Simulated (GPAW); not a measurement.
**Li K ELNES/XANES of LiPd (P-6m2) from DFT**

Aim: the near-edge shape at the Li K edge of LiPd (P-6m2), and what the core hole does to it.

Calculated with GPAW 26.7.0; X-ray absorption from dipole matrix elements to empty bands, plane-wave PAW LDA.

This is a report of a sequence of runs, with most program output left out.

### 1. Set-up

The structure is hexagonal, space group P-6m2 (No. 187). Conventional cell: a = 2.767 Å, b = 2.767 Å, c = 4.131 Å, α = 90.00°, β = 90.00°, γ = 120.00°. Nearest to Pd lie 6 Li at 2.61 Å and 6 Pd at 2.77 Å. Nearest to Li lie 6 Pd at 2.61 Å and 6 Li at 2.77 Å. Farther neighbours are not listed.

Coordinates:

```cif
data_structure
_symmetry_space_group_name_H-M 'P-6m2'
_symmetry_Int_Tables_number 187
_cell_length_a 2.7673
_cell_length_b 2.7673
_cell_length_c 4.1306
_cell_angle_alpha 90.000
_cell_angle_beta 90.000
_cell_angle_gamma 120.000
_cell_volume 27.39
loop_
_atom_site_label
_atom_site_type_symbol
_atom_site_symmetry_multiplicity
_atom_site_Wyckoff_symbol
_atom_site_fract_x
_atom_site_fract_y
_atom_site_fract_z
_atom_site_occupancy
Pd1 Pd 1 b 0.00000 0.00000 0.50000 1
Li1 Li 1 e 0.66667 0.33333 0.00000 1
```

### 2. Ground state of the crystal

A plain self-consistent run shows whether there is a gap, which decides the set-up of the core-hole run.

File scf.py:

```python
import numpy as np
from ase import Atoms
from ase.parallel import parprint, paropen
from gpaw import GPAW, PW, FermiDirac, Mixer, MixerDif, setup_paths
from gpaw.test import gen
setup_paths.insert(0, '.')
gen('Li', name='nch1s', xcname='LDA', corehole=(1, 0, 0), write_xml=True)
from gpaw.mpi import world
world.barrier()

atoms = Atoms('PdLi',
    cell=[[2.7673, 0, 0],
     [-1.38365, 2.3965521, 0],
     [0, 0, 4.1306]],
    scaled_positions=[[0.33333333, 0.66666667, 0.5],
     [0, 0, 0]],
    pbc=True)
atoms.calc = calc = GPAW(legacy_gpaw=True, mode=PW(500), xc='LDA', setups={1: 'nch1s'},
    kpts={'size': (10, 10, 6), 'gamma': True}, occupations=FermiDirac(0.05),
    charge=0, mixer=Mixer(0.1, 5, 50), maxiter=150,
    convergence={'density': 0.0001}, txt='scf.txt')
energy = atoms.get_potential_energy() + calc.get_reference_energy()
ef = calc.get_fermi_level()
out = dict(energy=energy, fermi=ef, forces=atoms.get_forces().tolist())
parprint(f'all-electron energy {energy:.4f} eV, Fermi level {ef:.4f} eV')
ev = np.array([[calc.get_eigenvalues(k, s) for k in range(len(calc.get_ibz_k_points()))] for s in range(calc.get_number_of_spins())])
out['homo'], out['lumo'], out['counts'] = ev[ev < ef].max(), ev[ev > ef].min(), sorted(set((ev < ef).sum((0, 2)).tolist()))
out['filled'] = (ev[:, 0] < ef).sum(1).tolist()
import json
with paropen('out.json', 'w') as f:
    json.dump(out, f)
```

Launch:

```sh
OMP_NUM_THREADS=1 mpirun -n 4 gpaw python scf.py
```

It took 7 s on 4 MPI ranks of Arm Neoverse V1, shared host; peak memory 0.17 GiB; 28 s of CPU time.

The mesh shows no gap, so the system is treated as a metal and the core electron is put at the Fermi level (neutral cell).

### 3. Spectrum without a core hole, Li atom 2

This cheap baseline ignores the attraction of the hole: it shows the absorber's empty states as they are in the ground state. The data set with a hole of occupation 0 only carries the core orbital.

The absorber has 6 Pd at 2.61 Å and 6 Li at 2.77 Å (anticuboctahedral, as in hcp, site symmetry -6m2).

File xas.py:

```python
import numpy as np
from ase import Atoms
from ase.parallel import parprint, paropen
from gpaw import GPAW, PW, FermiDirac, Mixer, MixerDif, setup_paths
from gpaw.test import gen
setup_paths.insert(0, '.')
gen('Li', name='nch1s', xcname='LDA', corehole=(1, 0, 0), write_xml=True)
from gpaw.mpi import world
world.barrier()

atoms = Atoms('PdLi',
    cell=[[2.7673, 0, 0],
     [-1.38365, 2.3965521, 0],
     [0, 0, 4.1306]],
    scaled_positions=[[0.33333333, 0.66666667, 0.5],
     [0, 0, 0]],
    pbc=True)
atoms.calc = calc = GPAW(legacy_gpaw=True, mode=PW(500), xc='LDA', setups={1: 'nch1s'},
    kpts={'size': (14, 14, 8), 'gamma': True}, occupations=FermiDirac(0.1),
    charge=0, mixer=Mixer(0.1, 5, 50), maxiter=150,
    convergence={'density': 0.0001}, txt='scf.txt')
energy = atoms.get_potential_energy() + calc.get_reference_energy()
ef = calc.get_fermi_level()
out = dict(energy=energy, fermi=ef, forces=atoms.get_forces().tolist())
parprint(f'all-electron energy {energy:.4f} eV, Fermi level {ef:.4f} eV')
ev = np.array([[calc.get_eigenvalues(k, s) for k in range(len(calc.get_ibz_k_points()))] for s in range(calc.get_number_of_spins())])
out['homo'], out['lumo'], out['counts'] = ev[ev < ef].max(), ev[ev > ef].min(), sorted(set((ev < ef).sum((0, 2)).tolist()))
out['filled'] = (ev[:, 0] < ef).sum(1).tolist()

from ase.units import Ha
from gpaw.xas import dipole_matrix_elements
nb = int(calc.get_number_of_electrons() / 2) + 25
top = nb
nscf = calc.fixed_density(kpts={'size': (8, 8, 5), 'gamma': True},
    convergence={'eigenstates': 1.0}, txt='nscf.txt')
nscf.diagonalize_full_hamiltonian(nbands=nb)
cell = atoms.cell.array
ops = [cell.T @ U.T @ np.linalg.inv(cell.T) for U in nscf.wfs.kd.symmetry.op_scc]
E = np.arange(-25, 34, 0.1)
fwhm = np.interp(E, [4, 25], [0.9, 3.5])
Y, X, zero, highest = 0, 0, 1e9, 1e9
for spin in range(nscf.get_number_of_spins()):
    wfs = nscf.wfs
    A = dipole_matrix_elements(wfs.setups[1])
    eps = np.zeros((wfs.kd.nibzkpts, nb))
    d = np.zeros((3, A.shape[1], wfs.kd.nibzkpts, nb), complex)
    for kpt in wfs.kpt_u:
        if kpt.s == spin and 1 in kpt.P_ani:
            eps[kpt.k] = kpt.eps_n * Ha
            d[:, :, kpt.k] = (kpt.weight * wfs.nspins / 2) ** 0.5 * np.inner(A, kpt.P_ani[1])
    world.sum(eps)
    world.sum(d)
    T = np.einsum('amkn,bmkn->abkn', d, d.conj()).real
    T = sum(np.einsum('ai,ijkn,bj->abkn', R, T, R) for R in ops) / len(ops)
    empty = eps > ef
    zero, highest = min(zero, eps[empty].min()), min(highest, eps[:, top - 1].min())
    lines = [(eps, T, empty)] if spin == 0 else lines + [(eps, T, empty)]
for eps, T, empty in lines:
    f = np.einsum('aakn->akn', T).reshape(3, -1)
    x = eps.ravel() - zero
    w = np.interp(x, E, fwhm) / 2.35482
    g = np.exp(-0.5 * ((E[:, None] - x) / w) ** 2) / (w * (2 * np.pi) ** 0.5)
    Y = Y + (f * empty.ravel()) @ g.T
    X = X + (f * ~empty.ravel()) @ g.T
out.update(E=E.round(2).tolist(), xas=Y.tolist(), xes=X.tolist(), zero=zero, valid=highest - zero, nk=len(eps), nb=nb)
for i in range(0, len(E), 10):
    parprint(f'{E[i]:7.2f}', *(f'{v:10.3e}' for v in Y[:, i]))
import json
with paropen('out.json', 'w') as f:
    json.dump(out, f)
```

Launch:

```sh
OMP_NUM_THREADS=1 mpirun -n 4 gpaw python xas.py
```

The job ended after 18 s (4 MPI ranks; peak memory 0.24 GiB).

The Li K spectrum, Li atom 2, no core hole (energy from the lowest empty level; intensity scaled to a mean of 1 over the first 20 eV; polarised curves are means over the symmetry-equivalent atoms):

```
E (eV)  isotropic  ε ⊥ c  ε ∥ c
  -2.0       0.00   0.00   0.00
  -1.4       0.00   0.00   0.00
  -0.8       0.00   0.00   0.01
  -0.2       0.06   0.05   0.07
   0.4       0.24   0.25   0.21
   1.0       0.78   0.90   0.52
   1.6       0.85   1.02   0.51
   2.2       0.70   0.66   0.78
   2.8       0.73   0.82   0.56
   3.4       0.76   0.77   0.72
   4.0       0.62   0.64   0.57
   4.6       0.35   0.34   0.36
   5.2       0.31   0.31   0.31
   5.8       0.56   0.56   0.55
   6.4       0.78   0.87   0.60
   7.0       0.79   0.90   0.58
   7.6       0.78   0.82   0.70
   8.2       0.93   1.01   0.77
   8.8       0.98   1.08   0.78
   9.4       0.89   0.90   0.87
  10.0       0.86   0.83   0.93
  10.6       1.12   1.14   1.08
  11.2       1.56   1.64   1.41
  11.8       1.85   1.92   1.72
  12.4       1.85   1.85   1.84
  13.0       1.71   1.65   1.85
  13.6       1.57   1.48   1.77
  14.2       1.46   1.38   1.60
  14.8       1.36   1.30   1.48
  15.4       1.28   1.17   1.49
  16.0       1.21   1.03   1.56
  16.6       1.14   0.94   1.54
  17.2       1.07   0.92   1.35
  17.8       1.01   0.98   1.09
  18.4       1.00   1.06   0.87
  19.0       1.00   1.12   0.76
  19.6       0.99   1.12   0.74
  20.2       0.96   1.07   0.74
  20.8       0.90   0.98   0.73
  21.4       0.83   0.90   0.69
  22.0       0.77   0.84   0.63
  22.6       0.72   0.79   0.58
  23.2       0.68   0.75   0.53
  23.8       0.63   0.70   0.49
  24.4       0.58   0.64   0.47
  25.0       0.54   0.57   0.47
  25.6       0.52   0.53   0.49
  26.2       0.51   0.51   0.52
  26.8       0.52   0.50   0.55
  27.4       0.52   0.50   0.57
  28.0       0.53   0.49   0.59
  28.6       0.53   0.49   0.61
  29.2       0.54   0.49   0.63
  29.8       0.55   0.49   0.66
  30.4       0.57   0.51   0.69
  31.0       0.59   0.52   0.72
  31.6       0.60   0.54   0.73
```

Main maxima below 24 eV (height): 1.3 eV (0.97), 2.5 eV (0.78), 3.6 eV (0.79), 6.7 eV (0.81), 8.7 eV (0.98) and 12.1 eV (1.88). A K edge sees empty p states on the absorber.

The same matrix elements for filled bands give the Li K emission of Li atom 2 (ground-state approximation; energy from the lowest empty level, largest value 1):

```
E (eV)  emission
-24.00      0.00
-23.25      0.00
-22.50      0.00
-21.75      0.00
-21.00      0.00
-20.25      0.00
-19.50      0.00
-18.75      0.00
-18.00      0.00
-17.25      0.00
-16.50      0.00
-15.75      0.00
-15.00      0.00
-14.25      0.00
-13.50      0.00
-12.75      0.00
-12.00      0.00
-11.25      0.00
-10.50      0.00
 -9.75      0.00
 -9.00      0.00
 -8.25      0.00
 -7.50      0.00
 -6.75      0.00
 -6.00      0.03
 -5.25      0.11
 -4.50      0.35
 -3.75      0.74
 -3.00      0.97
 -2.25      0.74
 -1.50      0.28
 -0.75      0.21
  0.00      0.11
  0.75      0.00
  1.50      0.00
  2.25      0.00
  3.00      0.00
```

Emission maxima: -2.8 eV (1.00).

### 4. Supercell without a hole, the energy reference

The photon energy needs a difference of total energies, so the cell and mesh of the coming hole run are first run without a hole.

Edit scf.py of step 2 so:

```diff
@@ -10,11 +10,33 @@
 
-atoms = Atoms('PdLi',
-    cell=[[2.7673, 0, 0],
-     [-1.38365, 2.3965521, 0],
-     [0, 0, 4.1306]],
-    scaled_positions=[[0.33333333, 0.66666667, 0.5],
-     [0, 0, 0]],
+atoms = Atoms('Pd12Li12',
+    cell=[[5.5346, 0, 4.1306],
+     [-2.7673, 4.7931042, 4.1306],
+     [-2.7673, -4.7931042, 4.1306]],
+    scaled_positions=[[0.16666667, 0.33333333, 0],
+     [0.5, 0.66666667, 0.33333333],
+     [0.16666667, 0.83333333, 0.5],
+     [0.66666667, 0.33333333, 0.5],
+     [0.83333333, 0, 0.66666667],
+     [0.33333333, 0, 0.16666667],
+     [0.83333333, 0.5, 0.16666667],
+     [0.33333333, 0.5, 0.66666667],
+     [0.5, 0.16666667, 0.83333333],
+     [0, 0.66666667, 0.83333333],
+     [0.66666667, 0.83333333, 0],
+     [0, 0.16666667, 0.33333333],
+     [0, 0, 0],
+     [0.33333333, 0.33333333, 0.33333333],
+     [0, 0.5, 0.5],
+     [0.5, 0, 0.5],
+     [0.66666667, 0.66666667, 0.66666667],
+     [0.16666667, 0.66666667, 0.16666667],
+     [0.66666667, 0.16666667, 0.16666667],
+     [0.16666667, 0.16666667, 0.66666667],
+     [0.33333333, 0.83333333, 0.83333333],
+     [0.83333333, 0.33333333, 0.83333333],
+     [0.5, 0.5, 0],
+     [0.83333333, 0.83333333, 0.33333333]],
     pbc=True)
-atoms.calc = calc = GPAW(legacy_gpaw=True, mode=PW(500), xc='LDA', setups={1: 'nch1s'},
-    kpts={'size': (10, 10, 6), 'gamma': True}, occupations=FermiDirac(0.05),
+atoms.calc = calc = GPAW(legacy_gpaw=True, mode=PW(500), xc='LDA', setups={12: 'nch1s'},
+    kpts={'size': (3, 3, 3), 'gamma': True}, occupations=FermiDirac(0.1),
     charge=0, mixer=Mixer(0.1, 5, 50), maxiter=150,
```

Launch:

```sh
OMP_NUM_THREADS=1 mpirun -n 4 gpaw python scf.py
```

The job ended after 79 s (4 MPI ranks; peak memory 0.34 GiB; 5.3 min of CPU time).

Reference energy: -1647669.267 eV with the cores included.

### 5. Spectrum with XCH, Li atom 2

The holes are 6.9 Å apart. In GPAW the data set carries the hole's charge, so charge=0 means a charged cell and charge=-1 a neutral one. The excited electron is kept in the cell, where it fills the lowest empty states and screens the hole. After the field has converged, empty bands are computed with the density fixed and the dipole matrix elements are summed.

File xas.py:

```python
import numpy as np
from ase import Atoms
from ase.parallel import parprint, paropen
from gpaw import GPAW, PW, FermiDirac, Mixer, MixerDif, setup_paths
from gpaw.test import gen
setup_paths.insert(0, '.')
gen('Li', name='fch1s', xcname='LDA', corehole=(1, 0, 1), write_xml=True)
from gpaw.mpi import world
world.barrier()

atoms = Atoms('Pd12Li12',
    cell=[[5.5346, 0, 4.1306],
     [-2.7673, 4.7931042, 4.1306],
     [-2.7673, -4.7931042, 4.1306]],
    scaled_positions=[[0.16666667, 0.33333333, 0],
     [0.5, 0.66666667, 0.33333333],
     [0.16666667, 0.83333333, 0.5],
     [0.66666667, 0.33333333, 0.5],
     [0.83333333, 0, 0.66666667],
     [0.33333333, 0, 0.16666667],
     [0.83333333, 0.5, 0.16666667],
     [0.33333333, 0.5, 0.66666667],
     [0.5, 0.16666667, 0.83333333],
     [0, 0.66666667, 0.83333333],
     [0.66666667, 0.83333333, 0],
     [0, 0.16666667, 0.33333333],
     [0, 0, 0],
     [0.33333333, 0.33333333, 0.33333333],
     [0, 0.5, 0.5],
     [0.5, 0, 0.5],
     [0.66666667, 0.66666667, 0.66666667],
     [0.16666667, 0.66666667, 0.16666667],
     [0.66666667, 0.16666667, 0.16666667],
     [0.16666667, 0.16666667, 0.66666667],
     [0.33333333, 0.83333333, 0.83333333],
     [0.83333333, 0.33333333, 0.83333333],
     [0.5, 0.5, 0],
     [0.83333333, 0.83333333, 0.33333333]],
    pbc=True)
atoms.calc = calc = GPAW(legacy_gpaw=True, mode=PW(500), xc='LDA', setups={12: 'fch1s'},
    kpts={'size': (3, 3, 3), 'gamma': True}, occupations=FermiDirac(0.1),
    charge=-1, mixer=Mixer(0.1, 5, 50), maxiter=150,
    convergence={'density': 0.0001}, txt='scf.txt')
energy = atoms.get_potential_energy() + calc.get_reference_energy()
ef = calc.get_fermi_level()
out = dict(energy=energy, fermi=ef, forces=atoms.get_forces().tolist())
parprint(f'all-electron energy {energy:.4f} eV, Fermi level {ef:.4f} eV')
ev = np.array([[calc.get_eigenvalues(k, s) for k in range(len(calc.get_ibz_k_points()))] for s in range(calc.get_number_of_spins())])
out['homo'], out['lumo'], out['counts'] = ev[ev < ef].max(), ev[ev > ef].min(), sorted(set((ev < ef).sum((0, 2)).tolist()))
out['filled'] = (ev[:, 0] < ef).sum(1).tolist()

from ase.units import Ha
from gpaw.xas import dipole_matrix_elements
nb = int(calc.get_number_of_electrons() / 2) + 258
top, nb = nb, nb + 8 + nb // 12
nscf = calc.fixed_density(kpts={'size': (3, 3, 3), 'gamma': True}, nbands=nb,
    convergence={'bands': top, 'eigenstates': 1e-5}, maxiter=60, txt='nscf.txt')
cell = atoms.cell.array
ops = [cell.T @ U.T @ np.linalg.inv(cell.T) for U in nscf.wfs.kd.symmetry.op_scc]
E = np.arange(-6, 34, 0.1)
fwhm = np.interp(E, [4, 25], [0.9, 3.5])
Y, X, zero, highest = 0, 0, 1e9, 1e9
for spin in range(nscf.get_number_of_spins()):
    wfs = nscf.wfs
    A = dipole_matrix_elements(wfs.setups[12])
    eps = np.zeros((wfs.kd.nibzkpts, nb))
    d = np.zeros((3, A.shape[1], wfs.kd.nibzkpts, nb), complex)
    for kpt in wfs.kpt_u:
        if kpt.s == spin and 12 in kpt.P_ani:
            eps[kpt.k] = kpt.eps_n * Ha
            d[:, :, kpt.k] = (kpt.weight * wfs.nspins / 2) ** 0.5 * np.inner(A, kpt.P_ani[12])
    world.sum(eps)
    world.sum(d)
    T = np.einsum('amkn,bmkn->abkn', d, d.conj()).real
    T = sum(np.einsum('ai,ijkn,bj->abkn', R, T, R) for R in ops) / len(ops)
    empty = eps > ef
    zero, highest = min(zero, eps[empty].min()), min(highest, eps[:, top - 1].min())
    lines = [(eps, T, empty)] if spin == 0 else lines + [(eps, T, empty)]
for eps, T, empty in lines:
    f = np.einsum('aakn->akn', T).reshape(3, -1)
    x = eps.ravel() - zero
    w = np.interp(x, E, fwhm) / 2.35482
    g = np.exp(-0.5 * ((E[:, None] - x) / w) ** 2) / (w * (2 * np.pi) ** 0.5)
    Y = Y + (f * empty.ravel()) @ g.T
    X = X + (f * ~empty.ravel()) @ g.T
out.update(E=E.round(2).tolist(), xas=Y.tolist(), xes=X.tolist(), zero=zero, valid=highest - zero, nk=len(eps), nb=nb)
for i in range(0, len(E), 10):
    parprint(f'{E[i]:7.2f}', *(f'{v:10.3e}' for v in Y[:, i]))
import json
with paropen('out.json', 'w') as f:
    json.dump(out, f)
```

Launch:

```sh
OMP_NUM_THREADS=1 mpirun -n 4 gpaw python xas.py
```

Run time: 5.6 min. Hardware: 4 MPI ranks; peak memory 0.55 GiB; 22 min of CPU time.

The Li K spectrum, Li atom 2, excited-electron core hole (neutral cell) (energy from the lowest empty level; intensity scaled to a mean of 1 over the first 20 eV; polarised curves are means over the symmetry-equivalent atoms):

```
E (eV)  isotropic  ε ⊥ c  ε ∥ c
  -2.0       0.00   0.00   0.00
  -1.4       0.00   0.00   0.00
  -0.8       0.01   0.02   0.01
  -0.2       0.25   0.31   0.13
   0.4       1.00   1.20   0.59
   1.0       1.65   1.98   0.99
   1.6       1.04   1.19   0.76
   2.2       0.81   0.83   0.79
   2.8       0.89   0.84   1.00
   3.4       0.68   0.70   0.65
   4.0       0.61   0.63   0.57
   4.6       0.68   0.71   0.61
   5.2       0.60   0.63   0.56
   5.8       1.16   1.26   0.94
   6.4       1.40   1.55   1.12
   7.0       1.37   1.40   1.31
   7.6       1.42   1.40   1.47
   8.2       1.31   1.35   1.25
   8.8       1.23   1.22   1.24
   9.4       1.27   1.15   1.52
  10.0       1.55   1.38   1.88
  10.6       1.82   1.74   1.99
  11.2       1.72   1.73   1.72
  11.8       1.43   1.41   1.46
  12.4       1.14   1.06   1.29
  13.0       0.87   0.78   1.07
  13.6       0.72   0.65   0.88
  14.2       0.72   0.67   0.80
  14.8       0.75   0.72   0.80
  15.4       0.73   0.69   0.82
  16.0       0.68   0.63   0.79
  16.6       0.64   0.62   0.68
  17.2       0.64   0.68   0.55
  17.8       0.65   0.74   0.47
  18.4       0.66   0.77   0.43
  19.0       0.64   0.74   0.43
  19.6       0.61   0.69   0.44
  20.2       0.58   0.63   0.46
  20.8       0.55   0.59   0.47
  21.4       0.53   0.55   0.48
  22.0       0.51   0.52   0.47
  22.6       0.49   0.50   0.45
  23.2       0.47   0.49   0.44
  23.8       0.46   0.47   0.44
  24.4       0.45   0.45   0.46
  25.0       0.46   0.43   0.51
  25.6       0.47   0.42   0.56
  26.2       0.48   0.42   0.60
  26.8       0.50   0.44   0.62
  27.4       0.51   0.45   0.63
  28.0       0.53   0.48   0.64
  28.6       0.55   0.50   0.66
  29.2       0.58   0.53   0.68
  29.8       0.60   0.55   0.70
  30.4       0.62   0.58   0.71
  31.0       0.63   0.60   0.70
  31.6       0.63   0.62   0.65
```

Main maxima below 24 eV (height): 1.0 eV (1.65), 2.8 eV (0.89), 6.4 eV (1.40), 7.6 eV (1.42), 10.7 eV (1.83) and 15.0 eV (0.75). 

The total-energy difference is 56.34 eV. One term is added: -3.34 eV, since the hole is spin-paired here and a spin-polarised one costs that much less in the free atom (computed apart). The photon energy is then 53.00 eV. The tabulated edge of the element is 54.7 eV. The functional leaves an error in such absolute values: in the free atom LDA prices this hole 1.0 eV below PBE (computed apart), and PBE is itself good to a few eV.

### 6. Spectrum with FCH, Li atom 2

The holes are 6.9 Å apart. In GPAW the data set carries the hole's charge, so charge=0 means a charged cell and charge=-1 a neutral one. The excited electron is left out and a uniform background balances the charge. After the field has converged, empty bands are computed with the density fixed and the dipole matrix elements are summed.

Changed against the first core-hole run: core hole to FCH.

Edit xas.py of step 5 so:

```diff
@@ -41,3 +41,3 @@
     kpts={'size': (3, 3, 3), 'gamma': True}, occupations=FermiDirac(0.1),
-    charge=-1, mixer=Mixer(0.1, 5, 50), maxiter=150,
+    charge=0, mixer=Mixer(0.1, 5, 50), maxiter=150,
     convergence={'density': 0.0001}, txt='scf.txt')
```

Elapsed: 5.5 min, on 4 MPI ranks; peak memory 0.55 GiB.

```
E (eV)  first run  this run
  -2.0       0.00      0.00
  -1.0       0.00      0.00
   0.0       0.45      0.42
   1.0       1.65      1.67
   2.0       0.83      0.85
   3.0       0.87      0.90
   4.0       0.61      0.58
   5.0       0.55      0.57
   6.0       1.31      1.24
   7.0       1.37      1.37
   8.0       1.36      1.39
   9.0       1.22      1.22
  10.0       1.55      1.48
  11.0       1.80      1.80
  12.0       1.33      1.37
  13.0       0.87      0.91
  14.0       0.71      0.70
  15.0       0.75      0.75
  16.0       0.68      0.69
  17.0       0.63      0.63
  18.0       0.66      0.65
  19.0       0.64      0.64
  20.0       0.59      0.59
  21.0       0.54      0.54
  22.0       0.51      0.51
  23.0       0.48      0.48
  24.0       0.46      0.46
  25.0       0.46      0.45
  26.0       0.48      0.47
  27.0       0.50      0.50
  28.0       0.53      0.53
  29.0       0.57      0.56
  30.0       0.61      0.60
  31.0       0.63      0.63
  32.0       0.62      0.62
```

Against the first run the r.m.s. difference is 4 %. The highest intensity below 16 eV goes from 10.7 eV (1.83) to 10.8 eV (1.81).

The photon energy of the zero moves by -0.00 eV.

[end of part 1 of 2]

[Logs are printed without paths, hosts, clocks, repeated set-up lines and the standing remarks that a program may print on its own settings, such as how far it seeks lower states.]

[Hosts, paths, dates, database ids (printed as entryN), source tags and the programs' standing remarks are cut or masked in the printed files.]

[Lists of maxima count a maximum above −3 eV only where it reaches 4 % of the highest in the window and stands out from its surroundings by 2 % of it (1.5 % where it reaches 55 %); shoulders and weaker maxima are passed over, and of the rest the first, up to two pre-edge ones and the few strongest are named.]
